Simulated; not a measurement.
# PbS (Galena, Fm-3m) under biaxial strain in the (111) plane

Aim: how do the optical modes of PbS (Galena, Fm-3m) shift and split under this strain?

Program: an electronic-structure code. Level of theory: DFT LDA, scalar-relativistic, plane waves, PAW; PAW set soft_1. Results are calculated unless marked as measured.

The database entry behind the starting cell differs from later determinations by our own check (about 0.1 % short), so it need not match the best structure at ambient conditions.

## 1. The structure

It takes space group Fm-3m (No. 225, cubic). The conventional cell has a = 5.931 Å, b = 5.931 Å, c = 5.931 Å, α = 90.00°, β = 90.00°, γ = 90.00°. Nearest to S lie 6 Pb at 2.97 Å. Nearest to Pb lie 6 S at 2.97 Å. Farther neighbours and most contacts between anions are not listed.

## 2. Relaxation

The cell and atoms are relaxed, since residual forces and stress would shift the frequencies.

File input.yaml:

```yaml
crystal:
  lattice:
    - [0.0, 2.96575, 2.96575]
    - [2.96575, 0.0, 2.96575]
    - [2.96575, 2.96575, 0.0]
  atoms:
    - { symbol: S, position: [0.5, 0.5, 0.5] }
    - { symbol: Pb, position: [0.0, 0.0, 0.0] }
kpoints:
  mp_grid: { grid: [10, 10, 10] }
hamiltonian:
  xc: lda
  pseudopotentials: { kind: paw, paw: { folder: soft_1 }, xc_functional: pbe }
scf:
  occupations: { method: gaussian, width: 0.01 }
output:
  forces: true
  stress: true
  eigenvalues: true
  write_density: true
  write_potential: true
  elf: true
  volumetric_format: npy
relax:
  adjacent_minimum: "off"
  f_tol: 0.005
  max_steps: 80
  cell: { stress_tol: 0.05 }
```

On the command line:

```console
$ dft run input.yaml --threads 4 --pin off --max-ram 10240MiB --backend cpu --events-out ev --progress --plain --runs-dir out
```

Numbers of over 12 decimals in the logs are rounded to 6 here.

The log of the run:

```text
Engine: dft, x86_64-unknown-linux-gnu
Pseudopotentials: kind: paw
Pseudopotential: S, paw, valence charge 6, recommended cutoff 420 eV (normal), soft_1/S.paw
Pseudopotential: Pb, paw, valence charge 14, recommended cutoff 420 eV (normal), soft_1/Pb.paw
Functional definition: SPW92
  exchange = slater_x
  correlation = pw_c
Crystal: 2 atoms, lattice volume = 52.172 Å³
Basis set: ecut = 420 eV, 965 PW (Γ)
Bands: 14, of which v1, the nominal top of the filled ones, is band 10 counted from 1 (9 counted from 0)
Symmetry: 48 space group operations
Space group: Fm-3m (ITA 225), of the structure as read, at distance tolerance 3.7e-5 Å
k-points: 47 of 1000
Non-local potential: S, projectors of the file, l = 0: 2, l = 1: 2, l = 2: 1
Non-local potential: Pb, projectors of the file, l = 0: 2, l = 1: 2, l = 2: 2, l = 3: 1
PAW form: soft (Blöchl's): semilocal exchange-correlation on the pseudo side does not see the compensation charge
PAW frozen core: S, regenerated for the run's functional, and the local potential with it (the file was generated under x = pbe(κ = 0.804, μ = 0.219515), c = pbe(β = 0.066725))
PAW frozen core: Pb, regenerated for the run's functional, and the local potential with it (the file was generated under x = pbe(κ = 0.804, μ = 0.219515), c = pbe(β = 0.066725))
PAW one-centre angular grid: S, 110 points (default); XC on 64 Gauss nodes
PAW one-centre angular grid: Pb, 590 points (default); XC on 64 Gauss nodes
Initial density: superposition of atomic densities (chi_scale 0.1, normalization cell, long waves kept (reshape's long-wave potential 0.00 eV rms))
Initial wavefunctions: pseudopotential atomic-orbital guess
Functional: x = slater, c = lda
SCF iter   1: F=—  HF=-12474.975595 eV  |F-HF|=—  |Δ(HF+E_count)|=         —  Δρ=2.79e-2  dr2=8.97e-1  ethr=3.10e-3  ⟨swp⟩=7.2  Hψ=4346  notcnv=0
preconditioner: auto → none  [insulator: Δε(μ)=0.628 eV  Ē_g=15.192 eV  σ=0.010 eV  W_gap=1.00  n_scr=14 (ndim 8)  ℏωp=23.0 eV  f_vac=0.000  D(μ)=0.00/eV (n_scr^D=0)  ε∞_Penn≈3.3]
SCF iter   2: F=—  HF=-12474.759611 eV  |F-HF|=—  |Δ(HF+E_count)|=   2.16e-1  Δρ=1.14e-2  dr2=1.31e-1  ethr=3.10e-3  ⟨swp⟩=2.2  Hψ=1220  notcnv=0
SCF iter   3: F=—  HF=-12474.724365 eV  |F-HF|=—  |Δ(HF+E_count)|=   3.52e-2  Δρ=1.66e-3  dr2=1.09e-3  ethr=6.57e-4  ⟨swp⟩=2.7  Hψ=1004  notcnv=0
SCF iter   4: F=—  HF=-12474.724241 eV  |F-HF|=—  |Δ(HF+E_count)|=   1.24e-4  Δρ=4.28e-4  dr2=5.24e-5  ethr=5.46e-6  ⟨swp⟩=2.6  Hψ=1703  notcnv=0
SCF iter   5: F=—  HF=-12474.724226 eV  |F-HF|=—  |Δ(HF+E_count)|=   1.49e-5  Δρ=1.01e-4  dr2=1.64e-6  ethr=2.62e-7  ⟨swp⟩=2.1  Hψ=1057  notcnv=0
SCF iter   6: F=-12474.724226 eV  HF=-12474.724226 eV  |F-HF|=4.01e-8  |Δ(HF+E_count)|=   3.06e-7  Δρ=6.73e-6  dr2=3.89e-8  ethr=5.00e-10  ⟨swp⟩=12.0  Hψ=5507  notcnv=0
SCF 1 converged in 6 iterations: F = -12474.724226 eV  dr2 = 3.89e-8
  Residual-converged pass: ⟨swp⟩=1.0  Hψ=848  notcnv=0  max |occ|·‖R‖ = 6.9e-9 eV (tolerance 1.0e-8 eV)  dr2=3.89e-8  dr2_onsite=5.12e-9  max |Δocc| = 9.6e-71
  greatest PAW one-centre occupation: 0.982 electrons in one spin orbital (limit 2), on the Pb atom at site 1 (counted from 0), in its partial waves of l = 2
relax step   1: F+E_penalty+E_count = -12474.72422607 eV  Δ(F+E_penalty+E_count) = +0.000e0 eV  max|allowed force component| = 4.109e-30 eV/Å  Δτ_max = 0.0000 Å  P = -2.577 GPa  Ω = 52.172 Å³  (6 SCF iters, dr2 threshold 1.00e-7 eV, accepted)
Crystal: 2 atoms, lattice volume = 48.569 Å³
Basis set: ecut = 420 eV, 941 PW (Γ)
Initial density: handed on by an earlier stage of this run
Initial wavefunctions: those handed on with the density
iter 1 solved again at ethr=9.21e-6 eV; its pass at ethr=3.10e-3 eV (dr2=1.84e-3 eV) is discarded
SCF iter   1: F=—  HF=-12474.735925 eV  |F-HF|=—  |Δ(HF+E_count)|=         —  Δρ=1.68e-3  dr2=1.62e-3  ethr=9.21e-6  ⟨swp⟩=3.1  Hψ=5881  notcnv=0
preconditioner: auto → none  [insulator: Δε(μ)=0.029 eV  Ē_g=15.556 eV  σ=0.010 eV  W_gap=0.96  n_scr=14 (ndim 8)  ℏωp=23.8 eV  f_vac=0.000  D(μ)=0.10/eV (n_scr^D=0)  ε∞_Penn≈3.3]
SCF iter   2: F=—  HF=-12474.735616 eV  |F-HF|=—  |Δ(HF+E_count)|=   3.09e-4  Δρ=7.56e-4  dr2=2.88e-4  ethr=8.09e-6  ⟨swp⟩=1.3  Hψ=685  notcnv=0
SCF iter   3: F=—  HF=-12474.735585 eV  |F-HF|=—  |Δ(HF+E_count)|=   3.07e-5  Δρ=1.20e-4  dr2=4.37e-6  ethr=1.44e-6  ⟨swp⟩=2.4  Hψ=867  notcnv=0
SCF iter   4: F=—  HF=-12474.735591 eV  |F-HF|=—  |Δ(HF+E_count)|=   5.89e-6  Δρ=2.47e-5  dr2=1.74e-7  ethr=2.19e-8  ⟨swp⟩=2.0  Hψ=1114  notcnv=0
iter 5 did not close the SCF: its close was put off for the readings that it lacked (scf_convergence_deferred on its scf_iter line)
SCF iter   5: F=-12474.735591 eV  HF=-12474.735591 eV  |F-HF|=8.77e-10  |Δ(HF+E_count)|=   4.35e-8  Δρ=6.44e-6  dr2=7.56e-9  ethr=8.71e-10  ⟨swp⟩=2.0  Hψ=1119  notcnv=0
SCF iter   6: F=-12474.735591 eV  HF=-12474.735591 eV  |F-HF|=1.16e-10  |Δ(HF+E_count)|=  1.06e-10  Δρ=8.51e-7  dr2=2.12e-10  ethr=3.78e-11  ⟨swp⟩=6.4  Hψ=3651  notcnv=0
SCF 2 converged in 6 iterations: F = -12474.735591 eV  dr2 = 2.12e-10
relax step   2: F+E_penalty+E_count = -12474.73559120 eV  Δ(F+E_penalty+E_count) = -1.137e-2 eV  max|allowed force component| = 1.956e-30 eV/Å  Δτ_max = 0.0000 Å  P = +1.836 GPa  Ω = 48.569 Å³  energy of the carried Pulay correction = +7.280e-4 eV  (6 SCF iters, dr2 threshold 2.00e-7 eV, accepted)
Crystal: 2 atoms, lattice volume = 50.006 Å³
iter 1 solved again at ethr=1.64e-6 eV; its pass at ethr=3.10e-3 eV (dr2=3.27e-4 eV) is discarded
SCF iter   1: F=—  HF=-12474.743197 eV  |F-HF|=—  |Δ(HF+E_count)|=         —  Δρ=6.57e-4  dr2=2.36e-4  ethr=1.64e-6  ⟨swp⟩=3.1  Hψ=5608  notcnv=0
preconditioner: auto → none  [insulator: Δε(μ)=0.073 eV  Ē_g=15.441 eV  σ=0.010 eV  W_gap=1.00  n_scr=14 (ndim 8)  ℏωp=23.5 eV  f_vac=0.000  D(μ)=0.00/eV (n_scr^D=0)  ε∞_Penn≈3.3]
SCF iter   2: F=—  HF=-12474.743169 eV  |F-HF|=—  |Δ(HF+E_count)|=   2.77e-5  Δρ=3.12e-4  dr2=4.83e-5  ethr=1.18e-6  ⟨swp⟩=1.0  Hψ=658  notcnv=0
SCF iter   3: F=—  HF=-12474.743166 eV  |F-HF|=—  |Δ(HF+E_count)|=   3.63e-6  Δρ=4.22e-5  dr2=3.83e-7  ethr=2.41e-7  ⟨swp⟩=2.6  Hψ=849  notcnv=0
iter 4 did not close the SCF: its close was put off for the readings that it lacked (scf_convergence_deferred on its scf_iter line)
SCF iter   4: F=-12474.743166 eV  HF=-12474.743166 eV  |F-HF|=2.46e-8  |Δ(HF+E_count)|=   1.22e-7  Δρ=6.60e-6  dr2=2.11e-8  ethr=1.91e-9  ⟨swp⟩=2.1  Hψ=1106  notcnv=0
iter 5 did not close the SCF: its close was put off for the readings that it lacked (scf_convergence_deferred on its scf_iter line)
SCF iter   5: F=-12474.743166 eV  HF=-12474.743166 eV  |F-HF|=7.91e-10  |Δ(HF+E_count)|=   1.16e-8  Δρ=2.22e-6  dr2=1.34e-9  ethr=1.05e-10  ⟨swp⟩=2.0  Hψ=1128  notcnv=0
SCF iter   6: F=-12474.743166 eV  HF=-12474.743166 eV  |F-HF|=1.27e-11  |Δ(HF+E_count)|=  3.77e-10  Δρ=3.42e-7  dr2=3.50e-11  ethr=6.71e-12  ⟨swp⟩=5.8  Hψ=3548  notcnv=0
SCF 3 converged in 6 iterations: F = -12474.743166 eV  dr2 = 3.50e-11
relax step   3: F+E_penalty+E_count = -12474.74316587 eV  Δ(F+E_penalty+E_count) = -7.575e-3 eV  max|allowed force component| = 3.862e-30 eV/Å  Δτ_max = 0.0000 Å  P = -0.065 GPa  Ω = 50.006 Å³  energy of the carried Pulay correction = +4.315e-4 eV  (6 SCF iters, dr2 threshold 2.00e-7 eV, accepted)
[...]
relax step   4: F+E_penalty+E_count = -12474.74318646 eV  Δ(F+E_penalty+E_count) = -2.059e-5 eV  max|allowed force component| = 1.427e-29 eV/Å  Δτ_max = 0.0000 Å  P = +0.001 GPa  Ω = 49.955 Å³  energy of the carried Pulay correction = +4.418e-4 eV  (6 SCF iters, accepted)
Initial wavefunctions: pseudopotential atomic-orbital guess (no wavefunctions were taken with the density)
iter 1 solved again at ethr=3.15e-7 eV; its pass at ethr=3.10e-3 eV (dr2=6.30e-5 eV) is discarded
SCF iter   1: F=—  HF=-12474.742769 eV  |F-HF|=—  |Δ(HF+E_count)|=         —  Δρ=6.70e-5  dr2=3.45e-7  ethr=3.15e-7  ⟨swp⟩=4.2  Hψ=6619  notcnv=0
preconditioner: auto → none  [insulator: Δε(μ)=0.072 eV  Ē_g=15.448 eV  σ=0.010 eV  W_gap=1.00  n_scr=14 (ndim 8)  ℏωp=23.5 eV  f_vac=0.000  D(μ)=0.00/eV (n_scr^D=0)  ε∞_Penn≈3.3]
SCF iter   2: F=—  HF=-12474.742767 eV  |F-HF|=—  |Δ(HF+E_count)|=   2.08e-6  Δρ=3.15e-5  dr2=6.42e-8  ethr=1.72e-9  ⟨swp⟩=2.3  Hψ=1094  notcnv=0
SCF iter   3: F=—  HF=-12474.742767 eV  |F-HF|=—  |Δ(HF+E_count)|=   3.48e-8  Δρ=5.80e-6  dr2=2.29e-9  ethr=3.21e-10  ⟨swp⟩=1.1  Hψ=674  notcnv=0
SCF iter   4: F=—  HF=-12474.742767 eV  |F-HF|=—  |Δ(HF+E_count)|=   1.25e-9  Δρ=3.54e-7  dr2=3.33e-11  ethr=1.14e-11  ⟨swp⟩=2.7  Hψ=1169  notcnv=0
iter 5 did not close the SCF: its close was put off for the readings that it lacked (scf_convergence_deferred on its scf_iter line)
SCF iter   5: F=-12474.742767 eV  HF=-12474.742767 eV  |F-HF|=1.82e-12  |Δ(HF+E_count)|=  1.09e-11  Δρ=5.16e-8  dr2=1.50e-12  ethr=1.00e-12  ⟨swp⟩=1.1  Hψ=669  notcnv=0
SCF iter   6: F=-12474.742767 eV  HF=-12474.742767 eV  |F-HF|=0.00e0  |Δ(HF+E_count)|=  1.82e-12  Δρ=1.83e-8  dr2=2.18e-13  ethr=1.00e-12  ⟨swp⟩=5.0  Hψ=2781  notcnv=0
SCF 5 converged in 6 iterations: F = -12474.742767 eV  dr2 = 2.18e-13
relax step   5: F+E_penalty+E_count = -12474.74276666 eV  Δ(F+E_penalty+E_count) = +4.198e-4 eV  max|allowed force component| = 1.144e-29 eV/Å  Δτ_max = 0.0000 Å  P = -0.003 GPa  Ω = 49.955 Å³  stress off target by 3.25e-3 GPa  SCF on the basis re-selected at this cell (its energy is not comparable with the rows above)  (6 SCF iters)
basis re-selected at this cell: Δ(F+E_penalty+E_count) = +4.198e-4 eV, ΔP = -0.004 GPa vs the last step (what re-selecting the basis moved, of the pressure what is left beyond the Pulay correction that the steps carried, after the strain that the cell walked since its last selection, with what the two solves' SCF thresholds leave and, on support functions, any second-order correction that the steps lacked; it is no m [...]
SCF converged after 6 iterations
Free energy (F): -12474.742767 eV
Harris-Foulkes:  -12474.742767 eV  (|F-HF|=0.00e0)
Internal energy: -12474.742767 eV  (E = F + TS)
E sigma→0 (E₀):  -12474.742767 eV
Fermi energy:    9.020118 eV
--- Per-component energies (eV) ---
  E_band       = -47.221066
  E_kinetic    = 398.735567
  E_local      = -1161.229255  (includes V_loc(G=0)·N_el)
  E_nonlocal   = 344.925863
  E_hartree    = 435.649782
  E_xc         = -293.763586
  E_vxc        = -223.145772  (∫ρ·V_xc dr)
  E_paw        = -10663.723827  (= ΣΔE_a)
  E_vpaw       = -277.807040  (= ΣTr[D̂ρ^β])
  E_aug_tail   = -0.000007  (compensation charges beyond the density's cutoff)
  E_ewald      = -1535.412879
  E_core_change = 0.075574  (= ΣΔE_core)
  E_smearing   = -0.000000  (= −TS)
  E_closure    = 0.000000  (closes the sum)
  Σ components = -12474.742767   (vs F -12474.742767, Δ=0.00e0)
--- Forces (eV/Å), atoms counted from 1 ---
  atom   1  S      0.00000000    -0.00000000     0.00000000
  atom   2  Pb    -0.00000000     0.00000000     0.00000000
  max |Σ_I F_I| component: 1.92e-29 eV/Å
--- Stress (GPa, compression-positive) ---
       -0.003247      -0.000000      -0.000000
       -0.000000      -0.003247       0.000000
       -0.000000       0.000000      -0.003247
  P = ⅓ Tr σ = -0.0032 GPa (-0.032 kbar)
--- Band table (eV; the first three rows and the last of 47) ---
  k-point 0: bands = [... 6 lower, 2.8976, 6.5877, 6.5877, 6.5877, 14.1542, 14.1542, 14.1542, 15.4778]
  k-point 1: bands = [... 6 lower, 2.5500, 6.6178, 6.6178, 6.8512, 13.1976, 13.5552, 13.5552, 15.4597]
  k-point 2: bands = [... 6 lower, 1.7491, 6.7057, 6.7057, 7.4063, 11.7931, 12.5181, 12.5181, 15.4660]
  k-point 46: bands = [... 6 lower, 0.7649, 3.8822, 4.4495, 7.4867, 11.4212, 13.2152, 13.8316, 16.2788]
--- Relaxed structure (4 steps of the walk, 4 accepted, 1 SCFs on fresh bases) ---
  F+E_penalty+E_count = -12474.74276666 eV   max|allowed force component| = 1.144e-29 eV/Å   (the final SCF, on the basis selected at the relaxed cell)
  cell:  # Å, volume = 49.9553 Å³
    - [0, 2.923146, 2.923146]
    - [2.923146, 0, 2.923146]
    - [2.923146, 2.923146, 0]
  atoms:
    - { symbol: S, position: [0.500000, 0.500000, 0.500000] }
    - { symbol: Pb, position: [0, 0, 0] }
```

Wall time 14 s (4 threads of Intel Xeon at 2.50GHz (Skylake/Cascade Lake), shared host); peak memory 0.37 GiB; 23 s of CPU time.

The steps of the relaxation:

```
step  energy less that of the first step (eV)  largest force component (eV/Å)  pressure (GPa)  volume (Å³)
   1                                   0.0000                          0.0000           -2.58        52.17
   2                                  -0.0114                          0.0000            1.84        48.57
   3                                  -0.0189                          0.0000           -0.07        50.01
   4                                  -0.0190                          0.0000            0.00        49.96
  5*                                  -0.0185                          0.0000            0.00        49.96
```

Relaxation steps marked * repeat the geometry before them on a plane-wave basis chosen anew for their cell, so energy and pressure can jump there.

The run keeps the 48 symmetry operations that it works with, so distortions that break them were not tested.

```
conventional cell, symmetrised  before  after  change
                         a (Å)   5.931  5.846  -1.4 %
                         b (Å)   5.931  5.846  -1.4 %
                         c (Å)   5.931  5.846  -1.4 %
              volume (Å³/atom)   26.09  24.98  -4.2 %
```

Final coordinates:

```xyz
2
Lattice="0.0000 2.9231 2.9231 2.9231 0.0000 2.9231 2.9231 2.9231 0.0000" Properties=species:S:1:pos:R:3 pbc="T T T"
S     2.9231    2.9231    2.9231
Pb    0.0000    0.0000    0.0000
```

This step gave:

| Item | Value |
| --- | --- |
| pressure | -0.003247 GPa |
| volume per atom | 24.98 Å³ |
| gap on the k-mesh | 0.07230 eV |

Valence density in the ac plane of the conventional cell at fractional y = 0.000, with atoms of S and Pb within 0.2 Å of it. It is the smooth field of the valence electrons, not physical close to the nuclei.

Values in e/Å³, 16 rows by 16 columns, each cell a mean:
```
6.2 3.9 1.3 0.3 0.2 0.5 1.0 0.9 0.7 1.0 0.7 0.3 0.2 0.7 2.6 5.4
3.0 1.8 0.6 0.2 0.2 0.3 0.7 1.0 1.0 0.9 0.5 0.2 0.2 0.4 1.2 2.6
0.8 0.5 0.2 0.1 0.1 0.2 0.3 0.5 0.6 0.4 0.2 0.1 0.1 0.2 0.4 0.7
0.3 0.2 0.1 0.1 0.1 0.1 0.2 0.2 0.3 0.2 0.1 0.1 0.1 0.1 0.2 0.2
0.3 0.3 0.2 0.1 0.1 0.1 0.2 0.3 0.4 0.3 0.2 0.1 0.1 0.1 0.2 0.3
0.8 0.6 0.3 0.2 0.1 0.2 0.6 1.3 1.5 0.9 0.4 0.2 0.1 0.2 0.5 0.7
1.0 1.0 0.6 0.3 0.2 0.5 1.8 3.9 4.4 2.8 0.9 0.3 0.2 0.4 0.9 1.0
0.4 1.0 0.8 0.3 0.3 0.8 3.0 6.2 7.3 4.4 1.5 0.4 0.3 0.6 1.0 0.7
0.7 1.0 0.7 0.3 0.2 0.7 2.6 5.4 6.2 3.9 1.3 0.3 0.2 0.5 1.0 0.9
1.0 0.9 0.5 0.2 0.2 0.4 1.2 2.6 3.0 1.8 0.6 0.2 0.2 0.3 0.7 1.0
0.6 0.4 0.2 0.1 0.1 0.2 0.4 0.7 0.8 0.5 0.2 0.1 0.1 0.2 0.3 0.5
0.3 0.2 0.1 0.1 0.1 0.1 0.2 0.2 0.3 0.2 0.1 0.1 0.1 0.1 0.2 0.2
0.4 0.3 0.2 0.1 0.1 0.1 0.2 0.3 0.3 0.3 0.2 0.1 0.1 0.1 0.2 0.3
1.5 0.9 0.4 0.2 0.1 0.2 0.5 0.7 0.8 0.6 0.3 0.2 0.1 0.2 0.6 1.3
4.4 2.8 0.9 0.3 0.2 0.4 0.9 1.0 1.0 1.0 0.6 0.3 0.2 0.5 1.8 3.9
7.3 4.4 1.5 0.4 0.3 0.6 1.0 0.7 0.4 1.0 0.8 0.3 0.3 0.8 3.0 6.2
```
Columns run along a (5.8 Å), rows up along c (5.8 Å), edges of the conventional cell, whose origin can differ from the input's. Atoms in or near the plane, at fractional coordinates: S at (0.50, 0.00), S at (0.00, 0.50), Pb at (0.00, 0.00), Pb at (0.50, 0.50).

Electrostatic potential energy in the ac plane of the conventional cell at fractional y = 0.000, with atoms of S and Pb within 0.2 Å of it. With pseudopotentials it is smooth inside the atoms' cores, unlike the true potential.

Ten even steps from '_' (-33 eV) to '@' (12 eV), each cell a mean:
```
____::%%@@%%::______**@@%%++____
__..++%%@@@@**::::==%%@@@@##--__
++**%%@@@@@@@@%%%%%%@@@@@@@@##++
%%@@@@@@@@@@@@@@@@@@@@@@@@@@@@%%
@@@@@@@@@@@@%%%%##%%@@@@@@@@@@@@
++##@@@@@@%%++::::==##@@@@@@%%**
__::##@@@@**..______==%%@@%%==__
..__++@@%%++____..__::##@@%%::__
____**@@%%++________::%%@@%%::__
::==%%@@@@##--____..++%%@@@@**::
%%%%@@@@@@@@##++++**%%@@@@@@@@%%
@@@@@@@@@@@@@@%%%%@@@@@@@@@@@@@@
##%%@@@@@@@@@@@@@@@@@@@@@@@@%%%%
::==##@@@@@@%%**++##@@@@@@%%++::
____==%%@@%%==____::##@@@@**..__
..__::##@@%%::__..__++@@%%++____
```
Columns run along a (5.8 Å; values clipped at the 3rd and 97th percentile), rows up along c (5.8 Å), edges of the conventional cell, whose origin can differ from the input's. Atoms in or near the plane, at fractional coordinates: S at (0.50, 0.00), S at (0.00, 0.50), Pb at (0.00, 0.00), Pb at (0.50, 0.50).

ELF in the ac plane of the conventional cell at fractional y = 0.000, with atoms of S and Pb within 0.2 Å of it. It is the smooth field of the valence electrons, not physical close to the nuclei.

Ten even steps from '0' (0.03) to '9' (0.82), each cell a mean:
```
0243499427962440
3442379989952344
4431157998631234
3210013443210122
6641012332201356
9984134444322699
6996244213423897
0696343001434982
2796244002434994
8995234434423799
9863123444311579
4321012232100134
3220135666410123
4432269999841344
1342389769962442
0143498206963430
```
Columns run along a (5.8 Å), rows up along c (5.8 Å), edges of the conventional cell, whose origin can differ from the input's. Atoms in or near the plane, at fractional coordinates: S at (0.50, 0.00), S at (0.00, 0.50), Pb at (0.00, 0.00), Pb at (0.50, 0.50).

In this step the volume went from 26.09 to 24.98 Å³/atom.

## 3. Tight relaxation

Phonons need small forces and stress, so the relaxation is finished with tight tolerances on 12×12×12 k points.

input.yaml, the sections that differ from step 2:

```yaml
crystal:
  lattice:
    - [0.0, 2.9231464799, 2.9231464799]
    - [2.9231464799, 0.0, 2.9231464799]
    - [2.9231464799, 2.9231464799, 0.0]
  atoms:
    - { symbol: S, position: [0.5, 0.5, 0.5] }
    - { symbol: Pb, position: [0.0, 0.0, 0.0] }
kpoints:
  mp_grid: { grid: [12, 12, 12] }
output:
  forces: true
  stress: true
  eigenvalues: true
relax:
  adjacent_minimum: "off"
  f_tol: 0.001
  max_steps: 60
  cell: { stress_tol: 0.01 }
# hamiltonian, scf: as in step 2
```

The log of the run:

```text
[...]
Crystal: 2 atoms, lattice volume = 49.955 Å³
Basis set: ecut = 420 eV, 941 PW (Γ)
Bands: 14, of which v1, the nominal top of the filled ones, is band 10 counted from 1 (9 counted from 0)
Symmetry: 48 space group operations
[...]
k-points: 72 of 1728
[...]
k-point 71: bands = [... 6 lower, 0.7003, 4.1554, 4.1554, 7.8581, 10.9790, 13.5209, 13.5209, 17.0726]
--- Relaxed structure (1 steps of the walk, 1 accepted, 1 SCFs on fresh bases) ---
[...]
cell:  # Å, volume = 49.9553 Å³
    - [0.0, 2.9231464799, 2.9231464799]
    - [2.9231464799, 0.0, 2.9231464799]
    - [2.9231464799, 2.9231464799, 0.0]
  atoms:
    - { symbol: S, position: [0.5, 0.5, 0.5] }
    - { symbol: Pb, position: [0.0, 0.0, 0.0] }
[key lines of the parts left out:]
SCF converged after 9 iterations
Free energy (F): -12474.742618 eV
Fermi energy:    9.020207 eV
P = ⅓ Tr σ = -0.0018 GPa (-0.018 kbar)
```

Run time: 9.3 s. Hardware: 4 threads; peak memory 0.38 GiB; 15 s of CPU time.

Little changed from the start: no atom moved by 0.005 Å and no cell edge by 0.1 %.

Numbers from this step:

| Item | Value |
| --- | --- |
| pressure | -0.001836 GPa |
| gap on the k-mesh | 0.07218 eV |

The forces vanish by symmetry and the pressure is -0.002 GPa, within the tolerances set. The cell now holds 24.98 Å³/atom.

(Continued in part 2 of 3.)

[Logs are printed without paths, hosts, clocks, repeated set-up lines and the standing remarks that a program may print on its own settings, such as how far it seeks lower states.]

[Hosts, paths, dates, database ids (printed as entryN), source tags and the programs' standing remarks are cut or masked in the printed files.]
